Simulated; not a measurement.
# Mg_i (void) (+1) in a 54-atom cell of ZnS (F-43m)

Wanted: the geometry of Mg_i (void) at charge +1 in ZnS (F-43m), and the states that it brings. We take a cell of 54 host atoms with 1 Mg put in.

Program: an electronic-structure code. Level of theory: plane-wave PAW DFT, r2SCAN; relaxation and single points of a defect supercell at fixed charge in a uniform background. Results are calculated unless marked as measured.

### Step 1. The structure

The cell holds 55 atoms: 27 Zn, 27 S and 1 Mg. Cell: a = 11.435 Å, b = 11.435 Å, c = 11.435 Å, α = 60.0°, β = 60.0°, γ = 60.0°. It derives from ZnS (space group F-43m). Nearest the centre at fractional (0.083, 0.750, 0.750): Mg55 at 0.00 Å, Zn17 at 2.33 Å, Zn13 at 2.33 Å, Zn5 at 2.33 Å, Zn35 at 2.33 Å, S52 at 2.70 Å, S48 at 2.70 Å, S54 at 2.70 Å. The cell carries charge +1.

Known beforehand: the electronic dielectric constant, 6.09, and the static one, 9.21, computed on the host (DFPT, PBEsol, on the r2SCAN cell), and a cell off the functional's own equilibrium shifts the ionic part.

The cell's shortest repeat is 11.4 Å.

Spin is on, and the cell's moment is fixed at 1 μB.

### Step 2. Relaxation, r2SCAN

Random displacements of about 0.05 Å break the site symmetry at the start, so that the relaxation can reach a distorted minimum if there is one. Forces are taken at one point at (¼, ¼, ¼). The cell holds 1 electron fewer than the neutral one, with a uniform background that keeps it neutral on the whole. The electron count is odd, so at least one spin is unpaired; this run locks the moment at 1 μB.

Input file qp1_M1.relax/input.yaml:

```yaml
crystal:
  lattice:
    - [0.0, 8.08548368, 8.08548368]
    - [8.08548368, 0.0, 8.08548368]
    - [8.08548368, 8.08548368, 0.0]
  atoms:
    - { symbol: Zn, position: [0.0, 0.0, 0.0] }
    - { symbol: S, position: [0.25, 0.25, 0.25] }
    - { symbol: Zn, position: [0.0, 0.0, 0.33333333] }
    - { symbol: S, position: [0.25, 0.25, 0.58333333] }
    - { symbol: Zn, position: [0.0, 0.0, 0.66666667] }
    - { symbol: S, position: [0.25, 0.25, 0.91666667] }
    - { symbol: Zn, position: [0.0, 0.33333333, 0.0] }
    - { symbol: S, position: [0.25, 0.58333333, 0.25] }
    - { symbol: Zn, position: [0.0, 0.33333333, 0.33333333] }
    - { symbol: S, position: [0.25, 0.58333333, 0.58333333] }
    - { symbol: Zn, position: [0.0, 0.33333333, 0.66666667] }
    - { symbol: S, position: [0.25, 0.58333333, 0.91666667] }
    - { symbol: Zn, position: [0.0, 0.66666667, 0.0] }
    - { symbol: S, position: [0.25, 0.91666667, 0.25] }
    - { symbol: Zn, position: [0.0, 0.66666667, 0.33333333] }
    - { symbol: S, position: [0.25, 0.91666667, 0.58333333] }
    - { symbol: Zn, position: [0.0, 0.66666667, 0.66666667] }
    - { symbol: S, position: [0.25, 0.91666667, 0.91666667] }
    - { symbol: Zn, position: [0.33333333, 0.0, 0.0] }
    - { symbol: S, position: [0.58333333, 0.25, 0.25] }
    - { symbol: Zn, position: [0.33333333, 0.0, 0.33333333] }
    - { symbol: S, position: [0.58333333, 0.25, 0.58333333] }
    - { symbol: Zn, position: [0.33333333, 0.0, 0.66666667] }
    - { symbol: S, position: [0.58333333, 0.25, 0.91666667] }
    - { symbol: Zn, position: [0.33333333, 0.33333333, 0.0] }
    - { symbol: S, position: [0.58333333, 0.58333333, 0.25] }
    - { symbol: Zn, position: [0.33333333, 0.33333333, 0.33333333] }
    - { symbol: S, position: [0.58333333, 0.58333333, 0.58333333] }
    - { symbol: Zn, position: [0.33333333, 0.33333333, 0.66666667] }
    - { symbol: S, position: [0.58333333, 0.58333333, 0.91666667] }
    - { symbol: Zn, position: [0.33333333, 0.66666667, 0.0] }
    - { symbol: S, position: [0.58333333, 0.91666667, 0.25] }
    - { symbol: Zn, position: [0.33333333, 0.66666667, 0.33333333] }
    - { symbol: S, position: [0.58333333, 0.91666667, 0.58333333] }
    - { symbol: Zn, position: [0.33333333, 0.66666667, 0.66666667] }
    - { symbol: S, position: [0.58333333, 0.91666667, 0.91666667] }
    - { symbol: Zn, position: [0.66666667, 0.0, 0.0] }
    - { symbol: S, position: [0.91666667, 0.25, 0.25] }
    - { symbol: Zn, position: [0.66666667, 0.0, 0.33333333] }
    - { symbol: S, position: [0.91666667, 0.25, 0.58333333] }
    - { symbol: Zn, position: [0.66666667, 0.0, 0.66666667] }
    - { symbol: S, position: [0.91666667, 0.25, 0.91666667] }
    - { symbol: Zn, position: [0.66666667, 0.33333333, 0.0] }
    - { symbol: S, position: [0.91666667, 0.58333333, 0.25] }
    - { symbol: Zn, position: [0.66666667, 0.33333333, 0.33333333] }
    - { symbol: S, position: [0.91666667, 0.58333333, 0.58333333] }
    - { symbol: Zn, position: [0.66666667, 0.33333333, 0.66666667] }
    - { symbol: S, position: [0.91666667, 0.58333333, 0.91666667] }
    - { symbol: Zn, position: [0.66666667, 0.66666667, 0.0] }
    - { symbol: S, position: [0.91666667, 0.91666667, 0.25] }
    - { symbol: Zn, position: [0.66666667, 0.66666667, 0.33333333] }
    - { symbol: S, position: [0.91666667, 0.91666667, 0.58333333] }
    - { symbol: Zn, position: [0.66666667, 0.66666667, 0.66666667] }
    - { symbol: S, position: [0.91666667, 0.91666667, 0.91666667] }
    - { symbol: Mg, position: [0.083333, 0.75, 0.75] }
  host:
    repeats: [3, 3, 3]
    atoms:
      - { symbol: Zn, position: [0.0, 0.0, 0.0] }
      - { symbol: S, position: [0.75, 0.75, 0.75] }
total_charge: 1
basis:
  ecutwfc: 500
  xc_grid: 2
hamiltonian:
  xc: r2scan
  pseudopotentials: { kind: paw, paw: { folder: soft_1 } }
kpoints:
  mp_grid: { grid: [1, 1, 1], shift: [0.25, 0.25, 0.25] }
magnetization:
  spin_polarized: true
  initial_magnetization: 1
  spin_locking: { lock_magnetization: hard }
scf:
  occupations: { method: fixed }
  max_iter: 60
output:
  forces: true
  charged_corrections:
    epsilon: 6.09
    static_epsilon: 9.21
    defect_position: [0.083333, 0.75, 0.75]
relax:
  f_tol: 0.02
  max_steps: 80
  random_displacement: { amplitude: 0.05, seed: 8752 }
checkpoint:
  write: "../qp1_M1.relax.run"
  compress: false
  write_wavefunctions: true
  write_every: 100000
```

Started as:

```
$ dft run input.yaml --threads 4 --pin off --max-ram 15073MiB --backend cpu --events-out ev --progress --plain --runs-dir out
```

Numbers of over 12 decimals in the logs are rounded to 6 here.

Log:

```text
[... repeated set-up lines and file paths are left out, and long positions are rounded to six places ...]
Warning: This run holds its total moment fixed (magnetization.spin_locking.lock_magnetization: hard) and mixes its density by anderson or broyden (scf.mixing.algorithm, typed or taken by auto). [...]
Engine: dft, aarch64-unknown-linux-gnu
Pseudopotentials: kind: paw
Pseudopotential: Zn, paw, valence charge 12, recommended cutoff 500 eV (meta_gga), soft_1/Zn.paw
Pseudopotential: S, paw, valence charge 6, recommended cutoff 500 eV (meta_gga), soft_1/S.paw
Pseudopotential: Mg, paw, valence charge 10, recommended cutoff 500 eV (meta_gga), soft_1/Mg.paw
Functional definition: r2SCAN
  parameter k0 = 0.174
  parameter k1 = 0.065
  parameter a1 = 4.9479
  exchange = r2scan_x(k0 = k0, k1 = k1, a1 = a1)
  correlation = r2scan_c
Crystal: 55 atoms, lattice volume = 1057.178 Å³
Basis set: ecut = 500 eV, 26813 PW (Γ), exchange–correlation on 180×180×180 points (8 copies of the dense FFT grid, shifted against one another)
Bands: 303, of which v1, the nominal top of the filled ones, is band 248 counted from 1 (247 counted from 0)
Symmetry: 1 space group operations
k-points: 1
Non-local potential: Zn, projectors of the file, l = 0: 2, l = 1: 2, l = 2: 3, l = 3: 1
Non-local potential: S, projectors of the file, l = 0: 2, l = 1: 2, l = 2: 1
Non-local potential: Mg, projectors of the file, l = 0: 3, l = 1: 2, l = 2: 1
PAW form: soft (Blöchl's): semilocal exchange-correlation on the pseudo side does not see the compensation charge
PAW frozen core: Zn, regenerated for the run's functional (the file was generated under x = pbe(κ = 0.804, μ = 0.219515), c = pbe(β = 0.066725))
PAW frozen core: S, regenerated for the run's functional (the file was generated under x = pbe(κ = 0.804, μ = 0.219515), c = pbe(β = 0.066725))
PAW frozen core: Mg, regenerated for the run's functional (the file was generated under x = pbe(κ = 0.804, μ = 0.219515), c = pbe(β = 0.066725))
PAW one-centre angular grid: Zn, 590 points (default); XC on 160 Gauss nodes
PAW one-centre angular grid: S, 302 points (default); XC on 160 Gauss nodes
PAW one-centre angular grid: Mg, 302 points (default); XC on 224 Gauss nodes
Initial density: superposition of atomic densities (chi_scale 0.1, normalization cell, long waves kept (reshape's long-wave potential 0.18 eV rms))
Starting moments: Σ|m| = 1 μB on 55 of 55 sites
Initial wavefunctions: pseudopotential atomic-orbital guess
Functional: x = r2scan, c = r2scan; τ floored in thin density (d = 2e-4 eV/Å³)
SCF iter   1: F=—  HF=-116233.420656 eV  |F-HF|=—  |Δ(HF+E_count)|=         —  Δρ=3.11e-2 (↑2.92e-2 ↓3.11e-2)  dr2=2.30e1  dr2_τ=1.03e-1  dr2_m=3.06e-2  M=1.000 μB ∫|m|=1.015 μB  β_m=1.20  ethr=3.10e-3  ⟨swp⟩=6.0  Hψ=2378  notcnv=0  defer=106
preconditioner: auto → Resta (q_TF=auto, 2.404 Å⁻¹)  ε∞=5.3  [insulator: Δε(μ)=0.850 eV  Ē_g=12.093 eV  n_scr=258 (ndim 8)  ℏωp=25.2 eV  f_vac=0.000  ε∞_Penn≈5.3]
spin=Collinear: Resta preconditioning applied to the charge; magnetization (m = ρ↑ − ρ↓) channel mixes plain (no charge-response kernel on spin).
SCF iter   2: F=—  HF=-116230.488184 eV  |F-HF|=—  |Δ(HF+E_count)|=    2.93e0  Δρ=1.70e-2 (↑1.70e-2 ↓1.68e-2)  dr2=8.66e0  dr2_τ=1.43e-2  dr2_m=8.38e-4  M=1.000 μB ∫|m|=1.106 μB  β_m=1.20  ethr=3.10e-3  ⟨swp⟩=2.5  Hψ=1069  notcnv=0  defer=104  κ⁻¹=1.0e0(r=1)
SCF iter   3: F=—  HF=-116229.932657 eV  |F-HF|=—  |Δ(HF+E_count)|=   5.56e-1  Δρ=5.79e-3 (↑5.75e-3 ↓5.79e-3)  dr2=1.40e0  dr2_τ=3.37e-3  dr2_m=2.10e-3  M=1.000 μB ∫|m|=1.131 μB  β_m=1.20  ethr=1.75e-3  ⟨swp⟩=3.0  Hψ=950  notcnv=0  defer=104  κ⁻¹=2.7e-2(r=2)
SCF iter   4: F=—  HF=-116229.917156 eV  |F-HF|=—  |Δ(HF+E_count)|=   1.55e-2  Δρ=2.27e-3 (↑2.02e-3 ↓2.27e-3)  dr2=1.84e-1  dr2_τ=8.19e-4  dr2_m=2.43e-3  M=1.000 μB ∫|m|=1.100 μB  β_m=1.20  ethr=2.83e-4  ⟨swp⟩=3.0  Hψ=1163  notcnv=0  defer=106  κ⁻¹=8.9e-3(r=3)
SCF iter   5: F=—  HF=-116229.971245 eV  |F-HF|=—  |Δ(HF+E_count)|=   5.41e-2  Δρ=1.69e-3 (↑1.69e-3 ↓1.57e-3)  dr2=8.76e-2  dr2_τ=2.75e-4  dr2_m=2.20e-4  M=1.000 μB ∫|m|=1.103 μB  β_m=1.20  ethr=3.72e-5  ⟨swp⟩=3.0  Hψ=984  notcnv=0  defer=107  κ⁻¹=2.3e-3(r=4)
SCF iter   6: F=—  HF=-116229.982506 eV  |F-HF|=—  |Δ(HF+E_count)|=   1.13e-2  Δρ=5.14e-4 (↑4.48e-4 ↓5.14e-4)  dr2=7.42e-3  dr2_τ=3.40e-5  dr2_m=1.94e-4  M=1.000 μB ∫|m|=1.104 μB  β_m=1.20  ethr=1.77e-5  ⟨swp⟩=3.0  Hψ=1007  notcnv=0  defer=107  κ⁻¹=3.5e-4(r=5)
SCF iter   7: F=—  HF=-116229.982802 eV  |F-HF|=—  |Δ(HF+E_count)|=   2.95e-4  Δρ=3.76e-4 (↑3.76e-4 ↓3.63e-4)  dr2=3.74e-3  dr2_τ=1.52e-5  dr2_m=6.17e-6  M=1.000 μB ∫|m|=1.105 μB  β_m=1.20  ethr=1.50e-6  ⟨swp⟩=2.0  Hψ=1102  notcnv=0  defer=107  κ⁻¹=5.4e-5(r=6)
SCF iter   8: F=—  HF=-116229.984148 eV  |F-HF|=—  |Δ(HF+E_count)|=   1.35e-3  Δρ=1.24e-4 (↑1.21e-4 ↓1.24e-4)  dr2=4.63e-4  dr2_τ=2.49e-6  dr2_m=5.24e-6  M=1.000 μB ∫|m|=1.105 μB  β_m=1.20  ethr=7.55e-7  ⟨swp⟩=2.0  Hψ=1003  notcnv=0  defer=107  κ⁻¹=1.4e-5(r=7)
SCF iter   9: F=—  HF=-116229.984756 eV  |F-HF|=—  |Δ(HF+E_count)|=   6.07e-4  Δρ=1.37e-4 (↑1.37e-4 ↓1.33e-4)  dr2=4.06e-4  dr2_τ=9.74e-7  dr2_m=9.47e-7  M=1.000 μB ∫|m|=1.105 μB  β_m=1.20  ethr=9.34e-8  ⟨swp⟩=2.0  Hψ=957  notcnv=0  defer=107  κ⁻¹=2.5e-6(r=8)
SCF iter  10: F=—  HF=-116229.984706 eV  |F-HF|=—  |Δ(HF+E_count)|=   5.01e-5  Δρ=6.84e-5 (↑6.63e-5 ↓6.84e-5)  dr2=1.19e-4  dr2_τ=2.93e-7  dr2_m=1.62e-7  M=1.000 μB ∫|m|=1.105 μB  β_m=1.20  ethr=8.21e-8  ⟨swp⟩=2.0  Hψ=756  notcnv=0  defer=107  κ⁻¹=1.8e-6(r=8)
SCF iter  11: F=—  HF=-116229.984593 eV  |F-HF|=—  |Δ(HF+E_count)|=   1.13e-4  Δρ=1.74e-5 (↑1.73e-5 ↓1.74e-5)  dr2=6.61e-6  dr2_τ=3.45e-8  dr2_m=3.52e-8  M=1.000 μB ∫|m|=1.105 μB  β_m=1.20  ethr=2.41e-8  ⟨swp⟩=2.0  Hψ=937  notcnv=0  defer=107  κ⁻¹=1.3e-6(r=8)
SCF iter  12: F=-116229.984609 eV  HF=-116229.984599 eV  |F-HF|=9.98e-6  |Δ(HF+E_count)|=   6.65e-6  Δρ=1.40e-5 (↑1.40e-5 ↓1.31e-5)  dr2=2.20e-6  dr2_τ=1.21e-8  dr2_m=2.03e-8  M=1.000 μB ∫|m|=1.105 μB  ethr=1.34e-9  ⟨swp⟩=4.0  Hψ=2037  notcnv=0
SCF 1 converged in 12 iterations: F = -116229.984609 eV  dr2 = 2.20e-6
  greatest PAW one-centre occupation: 1.000 electrons in one spin orbital (limit 2), on the Mg atom at site 54 (counted from 0), in its partial waves of l = 0
relax step   1: F+E_penalty+E_count = -116229.98460919 eV  Δ(F+E_penalty+E_count) = +0.000e0 eV  max|allowed force component| = 2.204e0 eV/Å  Δτ_max = 0.0000 Å  (12 SCF iters, dr2 threshold 1.00e-5 eV, accepted)
[... the SCF cycles and remarks between the steps are left out from here to the last step ...]
[...]
SCF iter   3: F=—  HF=-116231.964798 eV  |F-HF|=—  |Δ(HF+E_count)|=   9.99e-6  Δρ=1.11e-4 (↑1.08e-4 ↓1.11e-4)  dr2=2.30e-4  dr2_τ=8.78e-7  dr2_m=6.14e-8  M=1.000 μB ∫|m|=1.084 μB  β_m=1.20  ethr=1.07e-7  ⟨swp⟩=1.5  Hψ=508  notcnv=0  defer=101  κ⁻¹=3.3e-2(r=2)
SCF iter   4: F=—  HF=-116231.964801 eV  |F-HF|=—  |Δ(HF+E_count)|=   2.68e-6  Δρ=1.60e-5 (↑1.50e-5 ↓1.60e-5)  dr2=1.27e-5  dr2_τ=3.55e-8  dr2_m=9.15e-8  M=1.000 μB ∫|m|=1.084 μB  β_m=1.20  ethr=4.65e-8  ⟨swp⟩=2.0  Hψ=998  notcnv=0  defer=99  κ⁻¹=8.8e-4(r=3)
SCF iter   5: F=—  HF=-116231.965452 eV  |F-HF|=—  |Δ(HF+E_count)|=   6.51e-4  Δρ=1.15e-5 (↑1.15e-5 ↓1.13e-5)  dr2=7.22e-6  dr2_τ=1.48e-8  dr2_m=9.10e-9  M=1.000 μB ∫|m|=1.084 μB  β_m=1.20  ethr=2.56e-9  ⟨swp⟩=2.0  Hψ=861  notcnv=0  defer=99  κ⁻¹=4.2e-4(r=4)
SCF iter   6: F=—  HF=-116231.965454 eV  |F-HF|=—  |Δ(HF+E_count)|=   2.11e-6  Δρ=2.97e-6 (↑2.65e-6 ↓2.97e-6)  dr2=3.81e-7  dr2_τ=5.07e-9  dr2_m=1.45e-8  M=1.000 μB ∫|m|=1.084 μB  β_m=1.20  ethr=1.46e-9  ⟨swp⟩=2.0  Hψ=994  notcnv=0  defer=99  κ⁻¹=7.6e-5(r=5)
SCF iter   7: F=—  HF=-116231.965454 eV  |F-HF|=—  |Δ(HF+E_count)|=   9.96e-8  Δρ=2.06e-6 (↑2.01e-6 ↓2.06e-6)  dr2=2.05e-7  dr2_τ=7.16e-10  dr2_m=3.07e-10  M=1.000 μB ∫|m|=1.084 μB  β_m=1.20  ethr=2.02e-11  ⟨swp⟩=4.0  Hψ=1897  notcnv=0  κ⁻¹=1.4e-5(r=6)
SCF iter   8: F=—  HF=-116231.965454 eV  |F-HF|=—  |Δ(HF+E_count)|=   1.82e-7  Δρ=7.88e-7 (↑7.88e-7 ↓7.01e-7)  dr2=1.82e-8  dr2_τ=1.91e-10  dr2_m=6.83e-10  M=1.000 μB ∫|m|=1.084 μB  β_m=1.20  ethr=2.02e-11  ⟨swp⟩=2.0  Hψ=2070  notcnv=0  κ⁻¹=4.2e-6(r=7)
SCF iter   9: F=-116231.965454 eV  HF=-116231.965454 eV  |F-HF|=7.61e-9  |Δ(HF+E_count)|=   2.05e-8  Δρ=4.83e-7 (↑4.72e-7 ↓4.83e-7)  dr2=7.83e-9  dr2_τ=3.59e-11  dr2_m=1.90e-11  M=1.000 μB ∫|m|=1.084 μB  ethr=3.68e-12  ⟨swp⟩=3.0  Hψ=1224  notcnv=0
SCF 6 converged in 9 iterations: F = -116231.965454 eV  dr2 = 7.83e-9
relax step   6: F+E_penalty+E_count = -116231.96545432 eV  Δ(F+E_penalty+E_count) = -1.434e-3 eV  max|allowed force component| = 8.765e-3 eV/Å  Δτ_max = 0.0102 Å  (9 SCF iters, accepted)
NSCF: frozen V_eff on 1 k-points
the band table was solved once a step of the walk had ended and its energy, with any forces and stress, was formed, with the checks that follow a solve (2676 applications of the Hamiltonian). They found nothing against the state; [...]
iter 1 solved again at ethr=1.58e-12 eV; its pass at ethr=3.10e-3 eV (dr2=7.83e-9 eV) is discarded
SCF iter   1: F=—  HF=-116231.965454 eV  |F-HF|=—  |Δ(HF+E_count)|=         —  Δρ=4.83e-7 (↑4.73e-7 ↓4.83e-7)  dr2=7.83e-9  dr2_τ=3.59e-11  dr2_m=2.00e-11  M=1.000 μB ∫|m|=1.084 μB  β_m=1.20  ethr=1.58e-12  ⟨swp⟩=2.0  Hψ=2167  notcnv=0
SCF iter   2: F=-116231.965454 eV  HF=-116231.965454 eV  |F-HF|=4.76e-9  |Δ(HF+E_count)|=   3.58e-9  Δρ=3.75e-7 (↑3.73e-7 ↓3.75e-7)  dr2=4.95e-9  dr2_τ=2.09e-11  dr2_m=1.07e-12  M=1.000 μB ∫|m|=1.084 μB  ethr=1.58e-12  ⟨swp⟩=2.0  Hψ=1109  notcnv=0
SCF 7 converged in 2 iterations: F = -116231.965454 eV  dr2 = 4.95e-9
NSCF: frozen V_eff on 1 k-points
the band table was solved once a step of the walk had ended and its energy, with any forces and stress, was formed, with the checks that follow a solve (1812 applications of the Hamiltonian). They found nothing against the state; [...]
SCF converged after 2 iterations
Stability not checked: this state was not tested for a lower state beside it, because the mixer in use, unlike msr1, does not test its closes by its own steps (another_mixer; see scf.mixing.algorithm and scf.lower_state_search)
Magnetization: 1.0000 μB (248.0000 up, 247.0000 down)
Absolute magnetization: 1.0973 μB (∫|ρ↑−ρ↓|, with the PAW one-centre terms)
Spin contamination: 0.0004 ħ² per cell (⟨S²⟩ above its minimum at these occupations)
Per-site moments (μB) at R_I (Å): [(0.0056715, 0.957653), (0.00968449, 0.953722), (0.00732709, 0.957291), [... 52 left out ...]
Free energy (F): -116231.965454 eV
Harris-Foulkes:  -116231.965454 eV  (|F-HF|=4.76e-9)
Internal energy: -116231.965454 eV  (E = F + TS)
E sigma→0 (E₀):  -116231.965454 eV
Fermi energy:    8.745542 (↑ 8.745542, ↓ 5.737705) eV
--- Per-component energies (eV) ---
  E_band       = -318.089297
  E_kinetic    = 6876.960913
  E_local      = -62827.280751  (includes V_loc(G=0)·N_el)
  E_nonlocal   = 23432.182081
  E_hartree    = 23972.778431
  E_xc         = -4178.321715
  E_vxc        = -3824.163441  (∫ρ·V_xc dr)
  E_paw        = -68702.445168  (= ΣΔE_a)
  E_vpaw       = -12107.312585  (= ΣTr[D̂ρ^β])
  E_aug_tail   = 0.001883  (compensation charges beyond the density's cutoff)
  E_vtau       = 185.966261  (kinetic-family band-sum trace: ∫τ·v_τ [+ j·A + Jᵃ·Aᵃ] dr)
  E_ewald      = -34797.920563
  E_core_change = -7.920565  (= ΣΔE_core)
  E_smearing   = -0.000000  (= −TS)
  E_closure    = -0.000000  (closes the sum)
  E_deformation_potential = 12.145244  (in the stress; not in F)
  Σ components = -116231.965454   (vs F -116231.965454, Δ=0.00e0)
--- Forces (eV/Å), atoms counted from 1 ---
  atom   1  Zn     0.00382145     0.00049803     0.00032465
  atom   2  S     -0.00231133     0.00136944     0.00184236
  [... 2 atoms left out ...]
  atom   5  Zn     0.00028248     0.00409375    -0.00388599
  [... 4 atoms left out ...]
  atom  10  S      0.00444812    -0.00080996     0.00259639
  [... 2 atoms left out ...]
  atom  13  Zn     0.00285865    -0.00516414     0.00303387
  [... 2 atoms left out ...]
  atom  16  S     -0.00237797     0.00227122     0.00001791
  atom  17  Zn     0.00253882     0.00279366     0.00244756
  [... 17 atoms left out ...]
  atom  35  Zn     0.00185046    -0.00136899    -0.00188786
  [... 12 atoms left out ...]
  atom  48  S      0.00286618    -0.00162209     0.00288538
  [... 3 atoms left out ...]
  atom  52  S      0.00004112     0.00214973    -0.00196545
  [... 1 atom left out ...]
  atom  54  S     -0.00048747    -0.00004993    -0.00260350
  atom  55  Mg    -0.00878472    -0.00019834    -0.00221825
  max |Σ_I F_I| component: 1.00e-3 eV/Å
--- Charged-cell corrections in eV (Makov–Payne, q = +1.000 e, ε = 9.210) ---
  F (periodic)     = -116231.965454  (uncorrected; the corrections below are reported, never added to it)
  E_corr1          = +0.221642  (monopole, q²α_M/2εL)
  F Makov-Payne    = -116231.743812  (F + E_corr1; no measured alignment; for a localised charge, not one spread in a band: unchecked)
  no potential alignment in this run, which stands beside a crystal: run the host's input off dft write-host-input, and read the two finished runs by dft place-levels (neither reads a slab, a wire or a sheet, whose cell leaves a vacuum)
--- Band table (eV) ---
  k-point 0 ↑: bands = ["-72.7303", "-37.8398", "-37.8377", "-37.8374", [... 295 left out ...] "13.0096", "13.0103", "13.0884", "13.0889"]
  k-point 0 ↓: bands = ["-72.7216", "-37.8270", "-37.8258", "-37.8256", [... 295 left out ...] "13.0394", "13.0402", "13.1186", "13.1191"]
--- Relaxed structure (6 steps of the walk, 5 accepted, 0 SCFs on fresh bases) ---
  F+E_penalty+E_count = -116231.96545432 eV   max|allowed force component| = 8.765e-3 eV/Å
  atoms:
    - { symbol: Zn, position: [0.000971, -4.111773767386429e-5, 0.000275] }
    - { symbol: S, position: [0.250392, 0.249922, 0.250239] }
    [... 2 atoms left out ...]
    - { symbol: Zn, position: [-0.010646, 0.029366, 0.656604] }
    [... 4 atoms left out ...]
    - { symbol: S, position: [0.246946, 0.586406, 0.586706] }
    [... 2 atoms left out ...]
    - { symbol: Zn, position: [-0.010403, 0.656161, 0.029529] }
    [... 2 atoms left out ...]
    - { symbol: S, position: [0.246467, 0.913836, 0.586443] }
    - { symbol: Zn, position: [-0.010234, 0.656980, 0.657200] }
    [... 17 atoms left out ...]
    - { symbol: Zn, position: [0.361905, 0.656619, 0.656793] }
    [... 12 atoms left out ...]
    - { symbol: S, position: [0.919273, 0.586317, 0.914449] }
    [... 3 atoms left out ...]
    - { symbol: S, position: [0.919210, 0.914253, 0.586626] }
    [... 1 atom left out ...]
    - { symbol: S, position: [0.919115, 0.913633, 0.913920] }
    - { symbol: Mg, position: [0.082721, 0.750326, 0.750465] }
```

Run time: 7.5 min. Hardware: 4 threads of Arm Neoverse V1, shared host; peak memory 4.9 GiB.

Relaxation path:

```
step  energy less that of the first step (eV)  largest force component (eV/Å)
   1                                   0.0000                          2.2039
   2                                  -1.3561                          1.2374
   3                                  -1.9701                          0.1362
   4                                  -1.9794                          0.0468
   5                                  -1.9790                          0.0349
   6                                  -1.9808                          0.0088
```

Relaxation step 5 was tried and not accepted.

The atoms that moved most (Å, from the sites as typed, ahead of the random displacement, the mean shift of all atoms taken out):

| atom | dx | dy | dz | length |
| --- | --- | --- | --- | --- |
| Zn5 | 0.154 | -0.165 | 0.156 | 0.275 |
| Zn13 | 0.152 | 0.157 | -0.164 | 0.274 |
| Zn35 | -0.163 | 0.154 | 0.154 | 0.272 |
| Zn17 | -0.157 | -0.157 | -0.156 | 0.271 |
| S40 | 0.083 | -0.072 | 0.082 | 0.137 |
| S44 | 0.082 | 0.082 | -0.072 | 0.136 |
| S28 | -0.071 | 0.081 | 0.082 | 0.135 |
| S46 | -0.076 | -0.076 | -0.076 | 0.132 |

The largest force component ends at 0.0088 eV/Å, within the tolerance of 0.02 eV/Å. The energy fell by 1.98 eV, counted from the randomly displaced start.

Neighbours of Mg55 at the end:

| atom | distance (Å) |
| --- | --- |
| Zn5 | 2.605 |
| Zn13 | 2.605 |
| Zn35 | 2.607 |
| Zn17 | 2.610 |
| S54 | 2.642 |
| S16 | 2.646 |
| S52 | 2.647 |
| S12 | 2.648 |
| S48 | 2.648 |
| S10 | 2.649 |

(Continued in part 2 of 2.)

[Logs are printed without paths, hosts, clocks, repeated set-up lines and the standing remarks that a program may print on its own settings, such as how far it seeks lower states.]

[Hosts, paths, dates, database ids (printed as entryN), source tags and the programs' standing remarks are cut or masked in the printed files.]

[A defect's name tells the site on which it was built; relaxed atoms can leave that site.]

[For some hosts the program warned that the k-mesh of the response run may be too coarse for force constants and the static dielectric constant; such warnings are not shown here.]
